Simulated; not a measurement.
# Molecular dynamics of cubic perovskite-type RbCaH3, size series (135 atoms)

Aim: follow cubic perovskite-type RbCaH3, size series (135 atoms) for a short time with forces from DFT, then look at structure and electrons in the last frame.

Main program and level: unnamed code; Kohn-Sham DFT, PBE, PAW (set soft_2), plane waves.

## Step 1: Set-up

The cell holds 135 atoms: 27 Rb, 27 Ca and 81 H. Its edges and angles: a = 13.641 Å, b = 13.641 Å, c = 13.641 Å, α = 90.0°, β = 90.0°, γ = 90.0°. It derives from RbCaH3 (cubic perovskite-type), repeated 3×3×3. Cubic perovskite-type RbCaH3 (cell 4.547, 4.547, 4.547, 90, 90, 90), 3 x 3 x 3 conventional cells; every coordinate displaced by a Gaussian of 0.05 Å.

Limits known from the start: Only the Γ point is sampled, in a cell whose shortest periodic width is 14 Å.

## Step 2: Single point at the start

The forces at the start show how far the geometry lies from a minimum of this functional.

input.yaml

```yaml
crystal:
  lattice:
    - [13.641, 0.0, 0.0]
    - [0.0, 13.641, 0.0]
    - [0.0, 0.0, 13.641]
  atoms:
    - { symbol: Rb, position: [0.007, 0.00332, 0.0009] }
    - { symbol: Ca, position: [0.16873, 0.16475, 0.17302] }
    - { symbol: H, position: [0.16411, 0.16166, 0.9957] }
    - { symbol: H, position: [0.00084, 0.16925, 0.17123] }
    - { symbol: H, position: [0.16882, 0.99443, 0.16732] }
    - { symbol: Rb, position: [0.00068, 0.99255, 0.33108] }
    - { symbol: Ca, position: [0.16139, 0.1623, 0.49943] }
    - { symbol: H, position: [0.16719, 0.16449, 0.3274] }
    - { symbol: H, position: [0.9992, 0.16916, 0.50038] }
    - { symbol: H, position: [0.15596, 0.99812, 0.50039] }
    - { symbol: Rb, position: [0.99627, 0.00195, 0.66869] }
    - { symbol: Ca, position: [0.16699, 0.17064, 0.83496] }
    - { symbol: H, position: [0.17156, 0.1688, 0.66619] }
    - { symbol: H, position: [0.99934, 0.16825, 0.84057] }
    - { symbol: H, position: [0.15841, 0.99455, 0.82801] }
    - { symbol: Rb, position: [0.0053, 0.33155, 0.00182] }
    - { symbol: Ca, position: [0.16167, 0.50073, 0.16663] }
    - { symbol: H, position: [0.16163, 0.49328, 0.00102] }
    - { symbol: H, position: [0.99669, 0.50324, 0.16833] }
    - { symbol: H, position: [0.17194, 0.33022, 0.16458] }
    - { symbol: Rb, position: [0.99699, 0.33144, 0.33347] }
    - { symbol: Ca, position: [0.16815, 0.49755, 0.50836] }
    - { symbol: H, position: [0.16972, 0.49824, 0.32863] }
    - { symbol: H, position: [0.00357, 0.50119, 0.4968] }
    - { symbol: H, position: [0.16624, 0.32652, 0.50068] }
    - { symbol: Rb, position: [0.99766, 0.33881, 0.65843] }
    - { symbol: Ca, position: [0.1696, 0.4994, 0.83203] }
    - { symbol: H, position: [0.16501, 0.50029, 0.67431] }
    - { symbol: H, position: [0.99997, 0.49801, 0.82718] }
    - { symbol: H, position: [0.16518, 0.32827, 0.83494] }
    - { symbol: Rb, position: [0.99783, 0.66548, 0.00119] }
    - { symbol: Ca, position: [0.16556, 0.8341, 0.1652] }
    [... 97 atom lines left out ...]
    - { symbol: H, position: [0.83951, 0.66401, 0.49835] }
    - { symbol: Rb, position: [0.66535, 0.6639, 0.66644] }
    - { symbol: Ca, position: [0.83816, 0.83071, 0.82537] }
    - { symbol: H, position: [0.83327, 0.82989, 0.66605] }
    - { symbol: H, position: [0.67168, 0.83076, 0.83582] }
    - { symbol: H, position: [0.82937, 0.66398, 0.83664] }
kpoints:
  mp_grid: { grid: [1, 1, 1] }
hamiltonian:
  xc: pbe
scf:
  occupations: { method: gaussian, width: 0.05 }
output:
  forces: true
  stress: true
```

Run with:

```
> dft run input.yaml --threads 4 --pin off --max-ram 15872MiB --backend cpu --events-out ev --progress --plain --runs-dir out
```

Numbers of over 12 decimals in the logs are rounded to 6 here.

What it wrote:

```text
Engine: dft, aarch64-unknown-linux-gnu
Pseudopotentials: kind: paw
Pseudopotential: Rb, paw, valence charge 9, recommended cutoff 420 eV (normal), Rb.paw
Pseudopotential: Ca, paw, valence charge 10, recommended cutoff 420 eV (normal), Ca.paw
Pseudopotential: H, paw, valence charge 1, recommended cutoff 420 eV (normal), H.paw
Functional definition: PBE
  parameter kappa = 0.804
  parameter beta = 0.066725
  exchange = pbe_x(kappa = kappa, mu = beta*pi^2/3)
  correlation = pbe_c(beta = beta)
Crystal: 135 atoms, lattice volume = 2538.275 Å³
Basis set: ecut = 420 eV, 49509 PW (Γ), exchange–correlation on 192×192×192 points (8 copies of the dense FFT grid, shifted against one another)
Bands: 432, of which v1, the nominal top of the filled ones, is band 297 counted from 1 (296 counted from 0)
Symmetry: 1 space group operations
Space group: P1 (ITA 1), of the structure as read, at distance tolerance 1.4e-4 Å
k-points: 1
Non-local potential: Rb, projectors of the file, l = 0: 3, l = 1: 2, l = 2: 2
Non-local potential: Ca, projectors of the file, l = 0: 3, l = 1: 2, l = 2: 2
Non-local potential: H, projectors of the file, l = 0: 2, l = 1: 1
PAW form: soft (Blöchl's): semilocal exchange-correlation on the pseudo side does not see the compensation charge
PAW one-centre angular grid: Rb, 110 points (default); XC on 64 Gauss nodes
PAW one-centre angular grid: Ca, 110 points (default); XC on 64 Gauss nodes
PAW one-centre angular grid: H, 110 points (default); XC on 64 Gauss nodes
Initial density: superposition of atomic densities (neutral atoms: chi_scale 0, normalization atom), corrected by the library's trained network
Initial wavefunctions: pseudopotential atomic-orbital guess
Functional: x = pbe(κ = 0.804, μ = 0.219515), c = pbe(β = 0.066725)
SCF iter   1: F=—  HF=-138609.950631 eV  |F-HF|=—  |Δ(HF+E_count)|=         —  Δρ=8.68e-4  dr2=3.17e-2  ethr=1.77e-3  ⟨swp⟩=11.0  Hψ=2594  notcnv=0  defer=6
preconditioner: auto → Resta (q_TF=auto, 2.142 Å⁻¹)  ε∞=2.6  [insulator: Δε(μ)=3.813 eV  Ē_g=10.588 eV  σ=0.050 eV  W_gap=1.00  n_scr=436 (ndim 8)  ℏωp=13.3 eV  f_vac=0.000  D(μ)=0.00/eV (n_scr^D=0)  ε∞_Penn≈2.6]
SCF iter   2: F=—  HF=-138609.964348 eV  |F-HF|=—  |Δ(HF+E_count)|=   1.37e-2  Δρ=5.21e-4  dr2=9.60e-3  ethr=5.33e-6  ⟨swp⟩=3.0  Hψ=1037  notcnv=0  defer=58
SCF iter   3: F=—  HF=-138609.965802 eV  |F-HF|=—  |Δ(HF+E_count)|=   1.45e-3  Δρ=1.54e-4  dr2=5.58e-4  ethr=1.62e-6  ⟨swp⟩=2.0  Hψ=560  notcnv=0
automatic band count: iteration 3 solves 344 bands in place of 432: the levels show a gap, and the empty bands left out lie too high to hold charge; the band table lists the bands solved (type scf.n_extra_bands for more)
SCF iter   4: F=—  HF=-138609.965746 eV  |F-HF|=—  |Δ(HF+E_count)|=   5.62e-5  Δρ=4.22e-5  dr2=5.74e-5  ethr=9.40e-8  ⟨swp⟩=2.0  Hψ=398  notcnv=0
SCF iter   5: F=—  HF=-138609.966538 eV  |F-HF|=—  |Δ(HF+E_count)|=   7.92e-4  Δρ=1.05e-5  dr2=2.45e-6  ethr=9.67e-9  ⟨swp⟩=2.0  Hψ=560  notcnv=0
SCF iter   6: F=—  HF=-138609.966540 eV  |F-HF|=—  |Δ(HF+E_count)|=   1.76e-6  Δρ=3.04e-6  dr2=2.14e-7  ethr=4.12e-10  ⟨swp⟩=2.0  Hψ=603  notcnv=0
SCF iter   7: F=-138609.966540 eV  HF=-138609.966540 eV  |F-HF|=1.50e-8  |Δ(HF+E_count)|=   3.08e-7  Δρ=6.77e-7  dr2=1.06e-8  ethr=1.68e-11  ⟨swp⟩=4.0  Hψ=1004  notcnv=0
SCF 1 converged in 7 iterations: F = -138609.966540 eV  dr2 = 1.06e-8
  greatest PAW one-centre occupation: 0.995 electrons in one spin orbital (limit 2), on the Ca atom at site 61 (counted from 0), in its partial waves of l = 0
SCF converged after 7 iterations
Free energy (F): -138609.966540 eV
Harris-Foulkes:  -138609.966540 eV  (|F-HF|=1.50e-8)
Internal energy: -138609.966540 eV  (E = F + TS)
E sigma→0 (E₀):  -138609.966540 eV
Fermi energy:    3.954080 eV
--- Per-component energies (eV) ---
  E_band       = -7044.356839
  E_kinetic    = 13787.498208
  E_local      = -38368.586411  (includes V_loc(G=0)·N_el)
  E_nonlocal   = 6496.753850
  E_hartree    = 11551.478037
  E_xc         = -7975.054132
  E_vxc        = -9277.291168  (∫ρ·V_xc dr)
  E_paw        = -93897.504119  (= ΣΔE_a)
  E_vpaw       = -2785.591050  (= ΣTr[D̂ρ^β])
  E_aug_tail   = -0.093701  (compensation charges beyond the density's cutoff)
  E_ewald      = -30204.458273
  E_smearing   = -0.000000  (= −TS)
  E_closure    = 0.000000  (closes the sum)
  Σ components = -138609.966540   (vs F -138609.966540, Δ=0.00e0)
--- Forces (eV/Å), atoms counted from 1 ---
  atom   1  Rb    -0.20830563     0.03433206     0.01338016
  atom   2  Ca    -0.24141555    -0.00912311    -0.73655436
  atom   3  H      0.07040546    -0.02041577     0.34112849
  atom   4  H     -0.02582466    -0.00831768     0.00798455
  atom   5  H     -0.05277509     0.31367238    -0.00645335
  atom   6  Rb     0.02001460     0.08432382     0.04424418
  atom   7  Ca     0.34675921     0.03975506    -0.02909803
  atom   8  H     -0.00574434    -0.00585788     0.60949172
  atom   9  H     -0.06837894     0.00537393    -0.00652499
  atom  10  H      0.11054287    -0.09359850    -0.01452019
  atom  11  Rb     0.03220630    -0.01837471    -0.07784837
  atom  12  Ca    -0.16120117    -0.42245429    -0.28093419
  atom  13  H     -0.05888994    -0.03311531     0.01848056
  atom  14  H     -0.00672666    -0.03173613    -0.09345247
[...]
atom 134  H     -0.17724434     0.05217674    -0.05611093
  atom 135  H      0.05378052     0.11046526    -0.00695063
  max |Σ_I F_I| component: 3.97e-5 eV/Å
--- Stress (GPa, compression-positive) ---
       -0.042833       0.006782       0.005726
        0.006782       0.004025       0.000504
        0.005726       0.000504       0.030013
  P = ⅓ Tr σ = -0.0029 GPa (-0.029 kbar)
```

It took 21 s on 4 threads of Arm Neoverse V2, shared host; peak memory 3.1 GiB.

Reading the cycles: dr2 is the Hartree energy of the density residual (eV), the measure of convergence; HF is the Harris–Foulkes estimate of the energy, which meets the free energy F at convergence.

The run gave:

| Quantity | Value |
| --- | --- |
| free energy | -138609.9665 eV |
| free energy per atom | -1026.7405 eV/atom |
| SCF cycles | 7 |
| pressure | -0.002932 GPa |
| r.m.s. force component | 0.1938 eV/Å |
| longest force | 0.9033 eV/Å |
| Fermi energy | 3.954 eV |

The r.m.s. force component of 0.19 eV/Å and the pressure of -0.0029 GPa set the starting point.

Length of the force by element:

| element | coordination | atoms | mean length of the force (eV/Å) | spread | least | most |
| --- | --- | --- | --- | --- | --- | --- |
| Ca | all | 27 | 0.500 | 0.242 | 0.0519 | 0.903 |
| H | all | 81 | 0.227 | 0.161 | 0.0283 | 0.694 |
| Rb | all | 27 | 0.133 | 0.0669 | 0.0253 | 0.285 |

(Part 1 of 3 ends here.)

[Logs are printed without paths, hosts, clocks, repeated set-up lines and the standing remarks that a program may print on its own settings, such as how far it seeks lower states.]

[Hosts, paths, dates, database ids (printed as entryN), source tags and the programs' standing remarks are cut or masked in the printed files.]
